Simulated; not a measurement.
**Cost against accuracy in the optics of CrTe2 (model structure)**

How far do the settings move the optical read-outs of CrTe2 (model structure)? The structure is a model built here, which may or may not match a known phase.

Calculated with an electronic-structure code; DFT, PBE, plane-wave PAW, default files, scalar-relativistic, independent-particle optical response without local fields.

## (1) Starting point

The cell holds 3 atoms: 2 Te and 1 Cr. Cell: a = 3.830 Å, b = 3.830 Å, c = 29.995 Å, α = 90.0°, β = 90.0°, γ = 120.0°. All Se replaced by Te in a single layer of CrSe2. Vacuum lies along c. The height across the vacuum is the one that the program set for its solve, not the one typed.

## (2) Relaxation

Spectra hang on bond lengths, so the cell is first brought to its minimum.

This step: DFT, PBE, plane-wave PAW, default files, scalar-relativistic, relaxation.

The input, input.yaml:

```yaml
crystal:
  lattice:
    - [3.82967354, 0.0, 0.0]
    - [-1.91483677, 3.31659457, 0.0]
    - [0.0, 0.0, 18.85359552]
  atoms:
    - { symbol: Te, position: [0.0, 0.0, 0.5821473] }
    - { symbol: Te, position: [0.66666667, 0.33333333, 0.4178527] }
    - { symbol: Cr, position: [0.33333333, 0.66666667, 0.5], spin: 3.0 }
  periodic: [true, true, false]
magnetization:
  spin_polarized: true
kpoints:
  mp_grid: { grid: [8, 8, 1] }
scf:
  occupations: { method: fermi_dirac, width: 0.05 }
hamiltonian:
  xc: pbe
  pseudopotentials: { kind: paw }
output:
  forces: true
  stress: true
relax:
  f_tol: 0.02
  max_steps: 50
  cell: {}
```

Launch:

```
$ dft run input.yaml --threads 4 --pin off --max-ram 8192MiB --backend cpu --events-out ev --progress --plain --runs-dir out
```

Numbers of over 12 decimals in the logs are rounded to 6 here.

Output:

```text
[...]
cell:  # Å, volume = 356.0795 Å³
    - [3.702398, 0, 0]
    - [-1.851199, 3.206371, 0]
    - [0, 0, 29.995088]
  atoms:
    - { symbol: Te, position: [-2.024072519119328e-18, 0, 0.369404] }
    - { symbol: Te, position: [0.666667, 0.333333, 0.259152] }
    - { symbol: Cr, position: [0.333333, 0.666667, 0.314278] }
[key lines of the parts left out:]
SCF converged after 8 iterations
Magnetization: 2.3028 μB (24.1514 up, 21.8486 down)
Free energy (F): -17338.132784 eV
Fermi energy:    -5.157598 eV
P = ½ c Tr σ = -0.0026 N/m
```

The job ended after 8.2 s (4 threads of AMD EPYC 9R45, shared host; peak memory 0.93 GiB).

With the open boundary the program solves in a cell lengthened to 30.0 Å along the normal; volumes below are of that cell.

The steps of the relaxation:

```
step  energy less that of the first step (eV)  largest force component (eV/Å)  volume (Å³)
   1                                   0.0000                          0.2187       380.98
   2                                  -0.0316                          0.2522       367.70
   3                                  -0.0492                          0.0927       361.02
   4                                  -0.0527                          0.0025       355.41
   5                                  -0.0527                          0.0016       356.08
  6*                                  -0.0517                          0.0017       356.08
```

Relaxation steps marked * repeat the geometry before them on a plane-wave basis chosen anew for their cell, so energy and pressure can jump there.

The run keeps the 12 symmetry operations that it works with, so distortions that break them were not tested.

```
cell as run  before  after  change
      a (Å)   3.830  3.702  -3.3 %
      b (Å)   3.830  3.702  -3.3 %
```

The atoms that moved most (Å, along periodic axes as changes of fractional coordinates times the final cell, across vacuum about the mean position):

| atom | dx | dy | dz | length |
| --- | --- | --- | --- | --- |
| Te2 | 0.000 | 0.000 | -0.105 | 0.105 |
| Te1 | 0.000 | 0.000 | 0.105 | 0.105 |

The relaxed structure:

```xyz
3
Lattice="3.7024 0.0000 0.0000 -1.8512 3.2064 0.0000 0.0000 0.0000 29.9951" Properties=species:S:1:pos:R:3
Te    0.0000    0.0000   11.0803
Te    1.8512    1.0688    7.7733
Cr    0.0000    2.1376    9.4268
```

The relaxation ends with a largest force component of 0.0017 eV/Å.

## (3) Spectrum

With the density converged, the vertical transitions are summed over the zone.

This step: DFT, PBE, plane-wave PAW, default files, scalar-relativistic, independent-particle optical response without local fields.

input.yaml, the sections that differ from step 2:

```yaml
crystal:
  lattice:
    - [3.7023979136, 0.0, 0.0]
    - [-1.8511989568, 3.2063706481, 0.0]
    - [0.0, 0.0, 18.31]
  atoms:
    - { symbol: Te, position: [0.0, 0.0, 0.5903059216] }
    - { symbol: Te, position: [0.6666666667, 0.3333333333, 0.4096940784] }
    - { symbol: Cr, position: [0.3333333333, 0.6666666667, 0.5], spin: 3.0 }
kpoints:
  mp_grid: { grid: [11, 11, 1] }
output:
  optics:
    e_range: [0, 10]
    de: 0.05
    sigma: 0.05
    drude_damping: 0.1
    nscf_kmesh: { grid: [21, 21, 1] }
    bands: { spectra_wanted_up_to: 10 }
# magnetization, scf, hamiltonian: as in step 2
# relax: removed
```

Output:

```text
[...]
Crystal: 3 atoms, lattice volume = 217.363 Å³
Basis set: ecut = 420 eV, 4237 PW (Γ)
Bands: 30, of which v1, the nominal top of the filled ones, is band 23 counted from 1 (22 counted from 0)
[...]
k-points: 16 of 121
[...]
SCF 1 converged in 12 iterations: F = -17338.145486 eV  dr2 = 1.91e-12
[...]
SCF converged after 12 iterations
Magnetization: 2.4306 μB (24.2153 up, 21.7847 down)
[...]
Free energy (F): -17338.145486 eV
[...]
Fermi energy:    0.320548 eV
[...]
(head of the table of spectra)
# intraband_term = drude
# n_periodic_directions = 2
# eps1_interband_at_0(xx yy zz xy xz yz) = 13.338660 13.338660 4.269676 -0.000000 0.000000 -0.000000
# eps1_interband_at_0_completed(xx yy zz) = 13.395506 13.395506 4.326868
# k_sum = mesh_cells
# eps2_relative_error = 0.0050
# drude_weight_relative_error = 0.0022
# eps1_interband_at_0_relative_error = 0.0174
# f_sum_interband_n_eff(xx yy zz) = 19.237251 19.237251 19.948256
# f_sum_interband_n_eff_momentum_only(xx yy zz) = 13.020832 13.020832 13.400713
# fermi_ev = 0.310697
# fermi_mp_grid = 21 21 1
# fermi_mp_shift = 0 0 0
# occupation_method = fermi_dirac
# smearing_width_ev = 5e-2
# drude_damping_ev = 1e-1
# drude_plasma_energy_squared_ev2(xx yy zz xy xz yz) = 4.489891 4.489891 0.000000 -0.000000 0.000000 0.000000
# drude_plasma_energy_ev(xx yy zz) = 2.118936 2.118936 0.000000
# f_sum_intraband_n_eff(xx yy zz) = 0.707793 0.707793 0.000000
# f_sum_n_eff(xx yy zz) = 19.945044 19.945044 19.948256 of n_electrons = 46.000000
```

Wall time 27 s (4 threads); peak memory 2.3 GiB.

This step gave:

- magnetization: 2.431 μB
- absolute magnetization: 3.386 μB
- site moments: -0.1409, -0.1409, 2.674 μB
- strongest absorbance peak: 6.846 eV
- peak absorbance: 16.11 %
- bands summed: 54
- spectra valid up to: 15.04 eV
- program's estimate of the k-sum error in Im epsilon: 0.5 %
- electrons in the f-sum: 19.95

The absorbance of the free sheet, E ∥ x or y has structure finer than the step of the table below, so its rows give means over 0.25 eV, whole bins alone (the curve runs from 0.3 to 10 eV). Peaks (eV: height): 1.500: 13.3, 2.050: 14.5, 2.300: 15.5, 3.250: 13.5, 3.850: 13.5, 6.850: 16.1, 7.850: 14.5.

Absorbance of the free sheet, E ∥ x or y against photon energy; means over each step:

```
photon energy (eV)  absorbance of the free sheet, E ∥ x or y (%)
              0.50                                          3.43
              0.75                                          4.34
              1.00                                          3.85
              1.25                                          7.06
              1.50                                          11.2
              1.75                                          8.50
              2.00                                          11.7
              2.25                                          13.4
              2.50                                          10.2
              2.75                                          9.51
              3.00                                          10.7
              3.25                                          13.0
              3.50                                          11.9
              3.75                                          11.9
              4.00                                          10.9
              4.25                                          7.74
              4.50                                          10.2
              4.75                                          9.08
              5.00                                          6.54
              5.25                                          6.00
              5.50                                          5.78
              5.75                                          6.14
              6.00                                          8.68
              6.25                                          8.10
              6.50                                          8.46
              6.75                                          11.9
              7.00                                          12.2
              7.25                                          10.7
              7.50                                          12.4
              7.75                                          13.0
              8.00                                          13.7
              8.25                                          13.7
              8.50                                          13.7
              8.75                                          11.3
              9.00                                         10.00
              9.25                                          8.97
              9.50                                          9.68
              9.75                                          9.91
```

## (4) Spin-orbit coupling

Spin-orbit coupling splits p, d and f bands, most on heavy atoms, and doubles the states to solve for.

This step: DFT, PBE, plane-wave PAW, default files, with spin-orbit coupling, independent-particle optical response without local fields.

input.yaml, the sections that differ from step 3:

```yaml
crystal:
  lattice:
    - [3.7023979136, 0.0, 0.0]
    - [-1.8511989568, 3.2063706481, 0.0]
    - [0.0, 0.0, 18.31]
  atoms:
    - { symbol: Te, position: [0.0, 0.0, 0.5903059216] }
    - { symbol: Te, position: [0.6666666667, 0.3333333333, 0.4096940784] }
    - { symbol: Cr, position: [0.3333333333, 0.6666666667, 0.5], spin: 3.0, spin_axis: [0.0, 0.0, 1.0] }
magnetization:
  noncollinear: true
  spin_orbit: true
hamiltonian:
  xc: pbe
  pseudopotentials: { kind: paw_fr }
# kpoints, scf, output: as in step 3
```

Output:

```text
Warning: scf.convergence.dr2_threshold = 1e-7 eV is looser than 1e-11 eV, the default for `output.optics` on PAW and all-electron files: empty levels that such a close leaves unsettled move lines of the spectra; set scf.convergence.dr2_threshold to the tightest value that every SCF of the run reaches
[...]
Crystal: 3 atoms, lattice volume = 217.363 Å³
Basis set: ecut = 420 eV, 4237 PW (Γ)
Bands: 56, of which v1, the nominal top of the filled ones, is band 46 counted from 1 (45 counted from 0)
[...]
k-points: 16 of 121 (time reversal used)
[...]
SCF 1 converged in 14 iterations: F = -17343.712031 eV  dr2 = 4.90e-9
[...]
SCF converged after 14 iterations
Magnetization: |M| = 2.4607 μB,  M = (+0.0000, -0.0000, +2.4607) μB
[...]
Free energy (F): -17343.712031 eV
[...]
Fermi energy:    0.370840 eV
[...]
(head of the table of spectra)
# intraband_term = drude
# n_periodic_directions = 2
[...]
# eps1_interband_at_0_completed(xx yy zz) = 26.415075 26.415075 4.336254
# k_sum = mesh_cells
# eps2_relative_error = 0.0042
# drude_weight_relative_error = 0.0050
# eps1_interband_at_0_relative_error = 0.0126
# f_sum_interband_n_eff(xx yy zz) = 18.904404 18.904404 19.551517
# f_sum_interband_n_eff_momentum_only(xx yy zz) = 12.875538 12.875538 13.235477
# fermi_ev = 0.365415
# fermi_mp_grid = 21 21 1
# fermi_mp_shift = 0 0 0
# occupation_method = fermi_dirac
# smearing_width_ev = 5e-2
# drude_damping_ev = 1e-1
[...]
# drude_plasma_energy_ev(xx yy zz) = 2.035777 2.035777 0.000000
# f_sum_intraband_n_eff(xx yy zz) = 0.653327 0.653327 0.000000
# f_sum_n_eff(xx yy zz) = 19.557731 19.557731 19.551517 of n_electrons = 46.000000
```

The job ended after 2.5 min (4 threads; peak memory 3.4 GiB; 8.9 min of CPU time).

Numbers from this step:

| Quantity | Value |
| --- | --- |
| magnetization | 2.461 μB |
| absolute magnetization | 3.391 μB |
| strongest absorbance peak | 2.058 eV |
| peak absorbance | 14.57 % |
| bands summed | 104 |
| spectra valid up to | 13.71 eV |
| program's estimate of the k-sum error in Im epsilon | 0.42 % |
| electrons in the f-sum | 19.56 |

The absorbance of the free sheet has structure finer than the step of the table below, so its rows give means over 0.25 eV, whole bins alone (the curve runs from 0.3 to 10 eV). Peaks (eV: height): base run 1.500: 13.3, 2.050: 14.5, 2.300: 15.5, 3.250: 13.5, 3.850: 13.5, 6.850: 16.1, 7.850: 14.5; spin-orbit coupling 1.450: 14.2, 2.050: 14.5, 2.300: 13.9, 3.300: 13.4, 3.900: 13.2, 6.800: 14.3, 8.200: 13.9.

The runs together. Absorbance of the free sheet against photon energy; means over each step:

```
photon energy (eV)  base run (%)  spin-orbit coupling (%)
              0.50          3.43                     3.91
              0.75          4.34                     4.57
              1.00          3.85                     3.18
              1.25          7.06                     7.76
              1.50          11.2                     11.8
              1.75          8.50                     8.05
              2.00          11.7                     10.8
              2.25          13.4                     12.4
              2.50          10.2                     9.83
              2.75          9.51                     9.79
              3.00          10.7                     10.9
              3.25          13.0                     12.3
              3.50          11.9                     11.4
              3.75          11.9                     11.7
              4.00          10.9                     11.5
              4.25          7.74                     8.80
              4.50          10.2                     9.04
              4.75          9.08                     8.89
              5.00          6.54                     7.29
              5.25          6.00                     6.44
              5.50          5.78                     5.29
              5.75          6.14                     5.87
              6.00          8.68                     8.98
              6.25          8.10                     8.21
              6.50          8.46                     8.53
              6.75          11.9                     12.1
              7.00          12.2                     11.8
              7.25          10.7                     11.1
              7.50          12.4                     12.0
              7.75          13.0                     12.8
              8.00          13.7                     13.4
              8.25          13.7                     13.6
              8.50          13.7                     13.4
              8.75          11.3                     11.5
              9.00         10.00                     10.0
              9.25          8.97                     9.29
              9.50          9.68                     9.86
              9.75          9.91                     9.66
```

The strongest peak, at 6.85 eV before, now lies at 2.06 eV (another peak of like height takes the lead), at 5.6 times the base run's time.

## (5) Settings drawn wide

A setting or two is moved away from the usual value to see whether the spectrum cares.

This step: DFT, PBE, plane-wave PAW, default files, scalar-relativistic, independent-particle optical response without local fields.

input.yaml, the sections that differ from step 4:

```yaml
crystal:
  lattice:
    - [3.7023979136, 0.0, 0.0]
    - [-1.8511989568, 3.2063706481, 0.0]
    - [0.0, 0.0, 18.31]
  atoms:
    - { symbol: Te, position: [0.0, 0.0, 0.5903059216] }
    - { symbol: Te, position: [0.6666666667, 0.3333333333, 0.4096940784] }
    - { symbol: Cr, position: [0.3333333333, 0.6666666667, 0.5], spin: 3.0 }
magnetization:
  spin_polarized: true
kpoints:
  mp_grid: { grid: [6, 6, 1] }
hamiltonian:
  xc: pbe
  pseudopotentials: { kind: paw }
# scf, output: as in step 4
```

Output:

```text
[...]
Crystal: 3 atoms, lattice volume = 217.363 Å³
Basis set: ecut = 420 eV, 4237 PW (Γ)
Bands: 30, of which v1, the nominal top of the filled ones, is band 23 counted from 1 (22 counted from 0)
Symmetry: 12 space group operations
[...]
k-points: 7 of 36
[...]
Starting moments: Σ|m| = 3 μB on 1 of 3 sites
[...]
SCF iter   1: F=—  HF=-17338.822761 eV  |F-HF|=—  |Δ(HF+E_count)|=         —  Δρ=3.02e-2 (↑3.02e-2 ↓1.65e-2)  dr2=4.63e0  dr2_m=2.09e-1  M=2.144 μB ∫|m|=2.761 μB  β_m=0.30  ethr=3.10e-3  ⟨swp⟩=8.4  Hψ=2033  notcnv=0
[...]
SCF iter  13: F=-17338.157692 eV  HF=-17338.157692 eV  |F-HF|=8.00e-11  |Δ(HF+E_count)|=  9.46e-11  Δρ=1.81e-8 (↑1.81e-8 ↓1.72e-8)  dr2=1.28e-13  dr2_m=5.92e-13  M=2.444 μB ∫|m|=3.420 μB  ethr=1.00e-12  ⟨swp⟩=8.9  Hψ=1479  notcnv=0
SCF 1 converged in 13 iterations: F = -17338.157692 eV  dr2 = 1.28e-13
[...]
NSCF: frozen V_eff on 48 k-points
WARN: output.optics: on 10 of the rows wanted, those up to 10.000 eV, the energy-loss function is not bounded in the bands left out, and is left empty along some axis. In full: what the bands over the 52 summed would add to eps1, eps2 and the energy-loss function is held between a lower and an upper bound (10 Lanczos steps). eps1, eps2 and their loss function (loss_summed_bands) are given on every row as the summed b [...]
SCF converged after 13 iterations
Magnetization: 2.4443 μB (24.2221 up, 21.7779 down)
Absolute magnetization: 3.4247 μB (∫|ρ↑−ρ↓|, with the PAW one-centre terms)
[...]
Per-site moments (μB) at R_I (Å): [(-0.145438, 1.114767), (-0.145438, 1.114767), (2.698059, 1.114767)]
Free energy (F): -17338.157692 eV
[...]
Internal energy: -17338.148883 eV  (E = F + TS)
E sigma→0 (E₀):  -17338.153287 eV
Entropy (-TS):   -0.008810 eV (-2.937 meV/atom)
Fermi energy:    0.320970 eV
[...]
--- Band table (eV; the first three rows and the last of 14) ---
  k-point 0 ↑: bands = [... 19 lower, -0.7521, -0.7521, -0.7083, -0.5436, 1.8750, 1.8750, 3.3991, 3.3991, ... 3 higher]
  k-point 1 ↑: bands = [... 19 lower, -1.3171, -0.9298, -0.6989, -0.2388, 0.7001, 1.4964, 2.0371, 3.0778, ... 3 higher]
  k-point 2 ↑: bands = [... 19 lower, -1.6639, -0.9802, -0.8765, -0.7524, 0.1364, 0.5871, 2.0652, 2.8311, ... 3 higher]
  k-point 6 ↓: bands = [... 19 lower, -2.3677, -1.2158, -1.2158, 2.3663, 2.5463, 2.5463, 3.0036, 3.0036, ... 3 higher]
```

Elapsed: 27 s, on 4 threads; peak memory 2.3 GiB; 1.7 min of CPU time.

Reading the cycles: dr2 is the Hartree energy of the density residual (eV), the measure of convergence; HF is the Harris–Foulkes estimate of the energy, which meets the free energy F at convergence.

The run finished with changed settings (kpoints.mp_grid.grid = [6, 6, 1]); it serves as a test.

The strongest peak stays at 6.85 eV, at about the same cost.

The absorbance of the free sheet has structure finer than the step of the table below, so its rows give means over 0.25 eV, whole bins alone (the curve runs from 0.3 to 10 eV). Peaks (eV: height): sound run 1.500: 13.3, 2.050: 14.5, 2.300: 15.5, 3.250: 13.5, 3.850: 13.5, 6.850: 16.1, 7.850: 14.5; this run 1.500: 13.1, 2.050: 14.5, 2.300: 15.4, 3.250: 13.5, 3.900: 13.3, 6.850: 16.0, 7.850: 14.5.

The runs together. Table of absorbance of the free sheet by photon energy; means over each step:

```
photon energy (eV)  sound run (%)  this run (%)
              0.50           3.43          3.35
              0.75           4.34          4.33
              1.00           3.85          3.89
              1.25           7.06          6.75
              1.50           11.2          11.1
              1.75           8.50          8.76
              2.00           11.7          11.7
              2.25           13.4          13.4
              2.50           10.2          10.2
              2.75           9.51          9.42
              3.00           10.7          10.5
              3.25           13.0          13.0
              3.50           11.9          12.0
              3.75           11.9          11.9
              4.00           10.9          11.1
              4.25           7.74          7.68
              4.50           10.2          10.2
              4.75           9.08          9.14
              5.00           6.54          6.69
              5.25           6.00          5.93
              5.50           5.78          5.82
              5.75           6.14          6.15
              6.00           8.68          8.71
              6.25           8.10          8.09
              6.50           8.46          8.48
              6.75           11.9          11.9
              7.00           12.2          12.3
              7.25           10.7          10.8
              7.50           12.4          12.5
              7.75           13.0          13.0
              8.00           13.7          13.7
              8.25           13.7          13.7
              8.50           13.7          13.8
              8.75           11.3          11.3
              9.00          10.00          10.0
              9.25           8.97          8.99
              9.50           9.68          9.68
              9.75           9.91          9.93
```

(Part 1 of 2 ends here.)

[Logs are printed without paths, hosts, clocks, repeated set-up lines and the standing remarks that a program may print on its own settings, such as how far it seeks lower states.]

[Hosts, paths, dates, database ids (printed as entryN), source tags and the programs' standing remarks are cut or masked in the printed files.]
